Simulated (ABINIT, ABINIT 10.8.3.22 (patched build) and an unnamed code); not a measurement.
# Excitons of LiF (Griceite): kernels and approximations

Aim: follow the lowest exciton of LiF (Griceite) as the mesh is refined.

Method: LDA and many-body steps on it, plane waves, in ABINIT 10.8.3.22 (patched build) and the unnamed code.

**1. Set-up**

It takes space group Fm-3m (No. 225, cubic). The conventional cell has a = 4.028 Å, b = 4.028 Å, c = 4.028 Å, α = 90.00°, β = 90.00°, γ = 90.00°. Nearest to Li lie 6 F at 2.01 Å. Nearest to F lie 6 Li at 2.01 Å. Farther neighbours and most contacts between anions are not listed.

The cell and positions come from the Crystallography Open Database and are kept as given unless a step says otherwise.

**2. Empty states on the mesh, 6×6×6 mesh, 23 bands**

This step: ABINIT 10.8.3.22 (patched build); DFT, LDA, plane waves, norm-conserving pseudopotentials.

The sums over transitions need many empty states on a uniform mesh; this step solves for them.

The input, run.abi:

```
acell 3*1.0 Angstrom
rprim 
  -0.000000000000 2.014000000000 2.014000000000
  2.014000000000 -0.000000000000 2.014000000000
  2.014000000000 2.014000000000 -0.000000000000
ntypat 2
znucl 3 9
natom 2
typat 1 2
xred 
  0.000000000000 0.000000000000 0.000000000000
  0.500000000000 0.500000000000 0.500000000000
pp_dirpath "pseudos"
pseudos "Li.upf, F.upf"
ecut 36
ngkpt 6 6 6
nshiftk 1
shiftk 0 0 0
kptopt 1
chksymbreak 0
iscf -2
irdden 1
istwfk *1
nband 23
nbdbuf 4
tolwfr 1e-09
nstep 60
prtvol 0
indata_prefix "in"
outdata_prefix "out"
tmpdata_prefix "tmp"
```

Launch:

```sh
$ abinit run.abi > log
```

Numbers of over 12 decimals in the logs are rounded to 6 here.

The program printed:

```text
.Version 10.8.3.22 of ABINIT. v10.8.2 released Aug 2026.

 Symmetries : space group Fm -3 m (#225); Bravais cF (face-center cubic)
[... echo of the input left out ...]
== DATASET  1 ==================================================================
-   mpi_nproc: 1, omp_nthreads: -1 (-1 if OMP is not activated)

--- !DatasetInfo
iteration_state: {dtset: 1, }
dimensions: {natom: 2, nkpt: 16, mband: 23, nsppol: 1, nspinor: 1, nspden: 1, mpw: 1158, }
cutoff_energies: {ecut:  36.0, pawecutdg:  -1.0, }
[...]
-1.50840   -0.76724   -0.05018   -0.05018   -0.05018    0.27557    0.81338    0.81338
   0.81338    0.83141    0.83141    0.83141    0.93882    1.09677    1.09677    1.58893
   1.58893    1.58893    1.73022    2.33150    2.33150    2.33151    2.44115
 prteigrs : prtvol=0 or 1, do not print more k-points.

== END DATASET(S) ==============================================================
================================================================================

 -outvars: echo values of variables after computation  --------
            nband          23
             nkpt          16
          spgroup         225
 [... the other variables as echoed above ...]

 Calculation completed.
```

Run time: 3.2 s. Hardware: 1 MPI rank of Intel Xeon 6975P-C (Granite Rapids), shared host; peak memory 0.06 GiB.

This step gave:

- gap: 8.864 eV
- k of the valence top: 0, 0, 0
- k of the conduction bottom: 0, 0, 0
- least direct gap: 8.864 eV
- k points computed: 16
- lowest point of the top converged band, above the valence top: 47.86 eV

On this mesh the gap is 8.864 eV.

The density comes from a self-consistent run that is not shown.

**3. Screening, 6×6×6 mesh, 19 bands, screening to 119.7 eV**

The RPA dielectric matrix is built and inverted for each q.

This step: RPA screening on LDA, plane waves, norm-conserving pseudopotentials.

Changes to run.abi since step 2:

```diff
@@ -20,10 +20,11 @@
 chksymbreak 0
-iscf -2
-irdden 1
 istwfk *1
-nband 23
-nbdbuf 4
-tolwfr 1e-09
-nstep 60
-prtvol 0
+occopt 1
+irdwfk 1
+optdriver 3
+nband 19
+ecuteps 4.4
+inclvkb 2
+awtr 1
+symchi 1
 indata_prefix "in"
```

Launch:

```sh
$ abinit run.abi > log
```

The program printed:

```text
.Version 10.8.3.22 of ABINIT. v10.8.2 released Aug 2026.

 Symmetries : space group Fm -3 m (#225); Bravais cF (face-center cubic)
[... echo of the input left out ...]
== DATASET  1 ==================================================================
-   mpi_nproc: 1, omp_nthreads: -1 (-1 if OMP is not activated)

--- !DatasetInfo
iteration_state: {dtset: 1, }
dimensions: {natom: 2, nkpt: 16, mband: 19, nsppol: 1, nspinor: 1, nspden: 1, mpw: 1158, }
cutoff_energies: {ecut:  36.0, pawecutdg:  -1.0, }
[...]
--------------------------------------------------------------------------------
[... chi0 elements left out ...]
 For q-point:  0.000010 0.000020 0.000030
  dielectric constant =   2.0140
  dielectric constant without local fields =   2.0976

  Average fulfillment of the sum rule on Im[epsilon] for q-point    1 :     26.42  [%]
[... wings left out ...]
  q-point number  2        q = ( 0.166667, 0.000000, 0.000000) [r.l.u.]
--------------------------------------------------------------------------------
[... chi0 elements left out ...]
  Average fulfillment of the sum rule on Im[epsilon] for q-point    2 :     55.81  [%]

 [... 14 further q-points ...]
```

Run time: 6.4 s. Hardware: 1 MPI rank; peak memory 0.11 GiB.

This step gave:

```yaml
eps_infinity_with_local_fields_on_this_mesh_along_the_program_s_q_direction: 2.014
the_same_without_local_fields: 2.098
plasma_frequency: 29.05 eV
plane_waves_in_the_screening_matrix: 59
```

Local fields lower ε∞ by 4 %.

**4. Self-energy, 6×6×6 mesh, 19 bands, screening to 119.7 eV**

The self-energy is evaluated for the states that the input lists, and the levels follow from it, in one-shot runs by the linearised quasiparticle equation.

This step: G0W0 on LDA, plane waves, norm-conserving pseudopotentials.

Changes to run.abi since step 3:

```diff
@@ -23,8 +23,15 @@
 irdwfk 1
-optdriver 3
+optdriver 4
 nband 19
+gwcalctyp 0
+ecutsigx 36
+symsigma 1
+nkptgw 1
+kptgw 
+  0.0000000000 0.0000000000 0.0000000000
+bdgw 
+  3 9
 ecuteps 4.4
-inclvkb 2
-awtr 1
-symchi 1
+irdscr 1
+ppmodel 1
 indata_prefix "in"
```

Launch:

```sh
$ abinit run.abi > log
```

The program printed:

```text
.Version 10.8.3.22 of ABINIT. v10.8.2 released Aug 2026.

 Symmetries : space group Fm -3 m (#225); Bravais cF (face-center cubic)
[... echo of the input left out ...]
== DATASET  1 ==================================================================
-   mpi_nproc: 1, omp_nthreads: -1 (-1 if OMP is not activated)

--- !DatasetInfo
iteration_state: {dtset: 1, }
dimensions: {natom: 2, nkpt: 16, mband: 19, nsppol: 1, nspinor: 1, nspden: 1, mpw: 1158, }
cutoff_energies: {ecut:  36.0, pawecutdg:  -1.0, }
[...]
7  22.133 -10.804  -3.125  -3.569   0.873  -0.146  -7.218   3.586  25.720
        8  22.133 -10.804  -3.125  -3.569   0.873  -0.146  -7.218   3.586  25.720
        9  22.133 -10.804  -3.125  -3.569   0.873  -0.146  -7.218   3.586  25.720

== END DATASET(S) ==============================================================
================================================================================

 -outvars: echo values of variables after computation  --------
           etotal      0.0000000000E+00
            nband          19
             nkpt          16
          spgroup         225
 [... the other variables as echoed above ...]

 Calculation completed.
```

It took 1.4 s on 1 MPI rank; peak memory 0.13 GiB.

This step gave:

```yaml
g0w0_gap_on_the_points_computed: 13.58 eV
starting_gap_on_the_mesh: 8.864 eV
k_of_the_valence_top: 0, 0, 0
k_of_the_conduction_bottom: 0, 0, 0
least_direct_g0w0_gap_on_the_computed_points: 13.58 eV
```

The gap on the mesh goes from 8.86 eV to 13.58 eV, a correction of +4.72 eV.

The gap opens by 4.717 eV; the next steps shift the empty bands rigidly by 4.717 eV.

**5. Excitons**

Optical absorption needs the electron-hole interaction, solved here in a basis of vertical transitions on the mesh.

This step: Bethe-Salpeter equation on LDA with a scissors shift, plane waves, norm-conserving pseudopotentials.

Changes to run.abi since step 4:

```diff
@@ -23,15 +23,17 @@
 irdwfk 1
-optdriver 4
-nband 19
-gwcalctyp 0
-ecutsigx 36
-symsigma 1
-nkptgw 1
-kptgw 
-  0.0000000000 0.0000000000 0.0000000000
-bdgw 
-  3 9
-ecuteps 4.4
+optdriver 99
+bs_calctype 1
+mbpt_sciss 4.717 eV
+bs_loband 3
+nband 7
+bs_exchange_term 1
+bs_coulomb_term 11
+bs_coupling 0
+bs_algorithm 1
+bs_freq_mesh 0 20 0.1 eV
+zcut 0.15 eV
+ecuteps 4
+ecutwfn 18
+inclvkb 2
 irdscr 1
-ppmodel 1
 indata_prefix "in"
```

Launch:

```sh
$ abinit run.abi > log
```

The program printed:

```text
.Version 10.8.3.22 of ABINIT. v10.8.2 released Aug 2026.

 Symmetries : space group Fm -3 m (#225); Bravais cF (face-center cubic)
[... echo of the input left out ...]
== DATASET  1 ==================================================================
-   mpi_nproc: 1, omp_nthreads: -1 (-1 if OMP is not activated)

--- !DatasetInfo
iteration_state: {dtset: 1, }
dimensions: {natom: 2, nkpt: 16, mband: 7, nsppol: 1, nspinor: 1, nspden: 1, mpw: 419, }
cutoff_energies: {ecut:  18.0, pawecutdg:  -1.0, }
electrons: {nelect:   1.00000000E+01, charge:   0.00000000E+00, occopt:   1.00000000E+00, tsmear:   1.00000000E-02, }

 Exciton: Calculation of dielectric properties by solving the Bethe-Salpeter equation
 in frequency domain and reciprocal space on a transitions basis set.
 Based on a program developed by L. Reining, V. Olevano, F. Sottile,
 S. Albrecht, and G. Onida. Incorporated in ABINIT by M. Giantomassi.

.Using double precision arithmetic ; gwpc =  8

[... cell and pseudopotentials left out ...]
--------------------------------------------------------------------------------

 ==== K-mesh for the wavefunctions ====
 Number of points in the irreducible wedge :    16
[... list of points left out ...]
 Together with 48 symmetry operations and time-reversal symmetry
 yields   216 points in the full Brillouin Zone.

 ==== Q-mesh for the screening function ====
 Number of points in the irreducible wedge :    16
[... list of points left out ...]
 Together with 48 symmetry operations and time-reversal symmetry
 yields   216 points in the full Brillouin Zone.

 vcoul_init : cutoff-mode = AUXILIARY_FUNCTION
 q-points for optical limit:   1
     1)      0.000010    0.000020    0.000030
 setmesh: FFT mesh size selected  =    15x   15x   15
          total number of points  =         3375

 ==== Fundamental parameters for the solution of the Bethe-Salpeter equation: ====
 Algorithm: Direct diagonalization.
 Dimension of the v, W matrices,  npweps  = 51
 Cutoff for the wavefunctions,    npwwfn  = 411
 Number of k-points in the IBZ,   nkibz   = 16
 Highest empty band included,     nband   = 7
 === Spin UP ===
 Number of resonant transitions          1296
 Lowest occupied state                   3
 Highest occupied state                  5
 Lowest unoccupied state                 6
 Highest unoccupied state                7
 Minimum frequency [eV]           Emin    =   0.00
 Maximum frequency [eV]           Emax    =  20.00
 Frequency step [eV]              dE      =   0.10
 Lorentzian broadening [eV]       eta     =   0.15
 RPA L0 with KS energies and KS wavefunctions
 Scissors operator energy [eV] =          4.72
 Local fields effects (v term) included
 Excitonic effects (W term) included
 Full W_GG' included
 W is read from an external SCR file
 Resonant-only calculation (Hermitian case)

 Calculating epsilon_Macro(q-->0,w), along the following directions:
 q = (  0.699436  0.000000  0.000000) [r.l.u.]
 q = (  0.000000  0.699436  0.000000) [r.l.u.]
 q = (  0.000000  0.000000  0.699436) [r.l.u.]
 q = (  0.000000  0.605729  0.605729) [r.l.u.]
 q = (  0.605729  0.000000  0.605729) [r.l.u.]
 q = (  0.605729  0.605729  0.000000) [r.l.u.]
 Number of electrons calculated from density =    9.9789; Expected =   10.0000
 average of density, n =  0.090506
 r_s =    1.3817
 omega_plasma =   29.0199 [eV]

. Writing resonant excitonic Hamiltonian on file out_BSR; file size=   0.01 [Gb].
 Direct diagonalization of the resonant excitonic Hamiltonian, Matrix size= 1296
. Using LAPACK sequential version.
 Excitonic eigenvalues in eV up to n=   32
  11.41587  11.45303  11.45661  12.48181  12.49533  12.49672  12.76909  12.77382
  12.77470  12.80904  12.80993  12.95617  12.95680  12.96266  13.05609  13.05749
  13.05773  13.06642  13.06658  13.30752  13.33027  13.33289  13.42759  13.42823
  13.43660  13.52184  13.53540  13.53965  13.54052  13.56158  13.57255  13.57399

 First excitonic eigenvalue=   11.42 [eV]
 Last  excitonic eigenvalue=   26.90 [eV]

 GW  direct gap      13.58  0.00 [eV]
 EXC direct gap      11.42  0.00 [eV]
 EXC binding energy   2.17  0.00 [eV]

 Excitonic eigenvalues up to the GW energy gap [eV]
  1 ( 11.42  0.00)
  2 ( 11.45  0.00)
  3 ( 11.46  0.00)
  4 ( 12.48  0.00)
  5 ( 12.50  0.00)
  6 ( 12.50  0.00)
[...]
30 ( 13.56  0.00)
 31 ( 13.57  0.00)
 32 ( 13.57  0.00)

 Macroscopic dielectric function:
 omega [eV] <KS_RPA_nlf>  <GW_RPA_nlf>  <BSE>
   0.0000   1.6677   0.0000   1.4865   0.0000   1.6130   0.0000
   0.1000   1.6677   0.0001   1.4865   0.0000   1.6131   0.0001
   0.2000   1.6678   0.0003   1.4865   0.0001   1.6132   0.0002
   0.3000   1.6680   0.0004   1.4866   0.0001   1.6133   0.0003
   0.4000   1.6684   0.0005   1.4867   0.0002   1.6136   0.0004
   0.5000   1.6688   0.0007   1.4869   0.0002   1.6139   0.0005
   0.6000   1.6692   0.0008   1.4870   0.0003   1.6143   0.0006
   0.7000   1.6698   0.0009   1.4872   0.0003   1.6147   0.0007
   0.8000   1.6705   0.0011   1.4875   0.0004   1.6152   0.0008
   0.9000   1.6712   0.0012   1.4878   0.0004   1.6158   0.0009

 Writing KS-RPA macroscopic dielectric function without local fields to file: out_RPA_NLF_MDF
 Writing GW-RPA macroscopic dielectric function without local fields to file: out_GW_NLF_MDF
 Writing EXC Macroscopic dielectric function to file: out_EXC_MDF

== END DATASET(S) ==============================================================
================================================================================

 -outvars: echo values of variables after computation  --------
           etotal      0.0000000000E+00
            nband           7
             nkpt          16
          spgroup         225
 [... the other variables as echoed above ...]

 Calculation completed.
```

Wall time 24 s (1 MPI rank); peak memory 0.1 GiB.

This step gave:

| Quantity | Value |
| --- | --- |
| direct gap of the transition levels | 13.58 eV |
| transitions in the window | 1296 |
| first strong exciton (over a fiftieth of the strongest listed) | 11.42 eV |
| lowest state | 11.42 eV |
| binding of the lowest state below the direct gap | 2.165 eV |
| Coulomb term of one mesh cell | 1.334 eV |

The binding is 1.6 times the screened Coulomb term of one mesh cell (1.33 eV), so it is not shown settled.

The lowest state lies at 11.416 eV, 2.165 eV under the direct gap.

Lines within 3 meV are set at the lowest of them, and the highest group, which the list may cut short, is left out. Lines of the exciton spectrum (strongest = 100):

```
position (eV)  lines merged  oscillator strength, relative
       11.416             1                            100
       11.453             1                             89
       11.457             1                             88
       12.482             1                             18
       12.495             2                             32
       12.769             1                            0.0
       12.774             2                            0.0
       12.809             2                            0.0
       12.956             2                            0.0
       12.963             1                            0.0
```

The ε₂ has structure finer than the step of the table below, so its rows give means over 0.5 eV, whole bins alone (the curve runs from 0 to 20 eV). Peaks (eV: height): BSE 11.40: 9.23, 12.50: 2.06, 13.30: 2.03, 14.70: 1.85, 19.40: 1.95; no electron-hole interaction 14.30: 1.45, 15.30: 3.70, 16.30: 4.67, 17.70: 1.56, 18.50: 2.36; Kohn-Sham, no shift 9.60: 1.51, 10.60: 3.62, 11.60: 4.75, 13.00: 1.57, 13.80: 2.46, 16.70: 2.55.

Mean over the three Cartesian directions of q; broadening 0.15 eV; transition window only. Limits: finite bands, cutoff and mesh; exciton not shown settled in the k mesh. Table of ε₂ by photon energy; means over each step:

```
photon energy (eV)      BSE  no electron-hole interaction  Kohn-Sham, no shift
               0.5   5.0e-4                        2.2e-4               6.7e-4
               1.0  0.00105                        4.7e-4              0.00134
               1.5  0.00160                        7.3e-4              0.00206
               2.0  0.00220                         0.001              0.00282
               2.5  0.00283                       0.00128              0.00364
               3.0  0.00352                       0.00156              0.00460
               3.5  0.00429                       0.00187              0.00564
               4.0  0.00518                       0.00220              0.00687
               4.5  0.00620                       0.00254              0.00834
               5.0  0.00741                       0.00294               0.0102
               5.5  0.00888                       0.00340               0.0125
               6.0   0.0107                       0.00390               0.0155
               6.5   0.0130                       0.00442               0.0196
               7.0   0.0160                       0.00505               0.0257
               7.5   0.0201                       0.00578               0.0354
               8.0   0.0258                       0.00666               0.0546
               8.5   0.0345                       0.00770                0.134
               9.0   0.0485                       0.00895                0.314
               9.5   0.0739                        0.0105                0.916
              10.0    0.129                        0.0125                0.973
              10.5    0.294                        0.0151                 2.62
              11.0     1.50                        0.0186                 1.26
              11.5     5.96                        0.0236                 3.00
              12.0     1.10                        0.0314                 2.41
              12.5     1.39                        0.0451                 1.46
              13.0    0.861                        0.0806                 1.16
              13.5     1.76                         0.268                 1.00
              14.0    0.636                         0.499                 1.39
              14.5     1.02                          1.00                0.667
              15.0     1.29                          1.84                0.465
              15.5    0.819                          2.07                0.611
              16.0    0.513                          1.77                 1.29
              16.5    0.622                          3.26                 2.06
              17.0     1.01                          1.90                 1.54
              17.5    0.474                          1.12                 1.16
              18.0    0.494                         0.891                0.860
              18.5    0.809                          1.64                0.516
              19.0     1.70                         0.720                0.245
              19.5     1.67                         0.579                0.150
```

[end of part 1 of 3]

[Paths, hosts, dates, memory and timing lines, banners, echoed tables and standing remarks are left out of the program output.]

[Logs are printed without paths, hosts, clocks, repeated set-up lines and the standing remarks that a program may print on its own settings, such as how far it seeks lower states.]

[Runs of the session that timed out or met a known fault of the program may be left out.]

[Hosts, paths, dates, database ids (printed as entryN), source tags and the programs' standing remarks are cut or masked in the printed files.]

[G0W0 gaps are taken among the corrected bands and points alone; a level outside them can change the order at an edge.]

[Where the unnamed code stands beside ABINIT at settings called matched, ABINIT's density can come from a denser mesh and the files from another edition; pairs whose starting gaps differed by over 0.03 eV were left out, so agreement reads better than it is.]
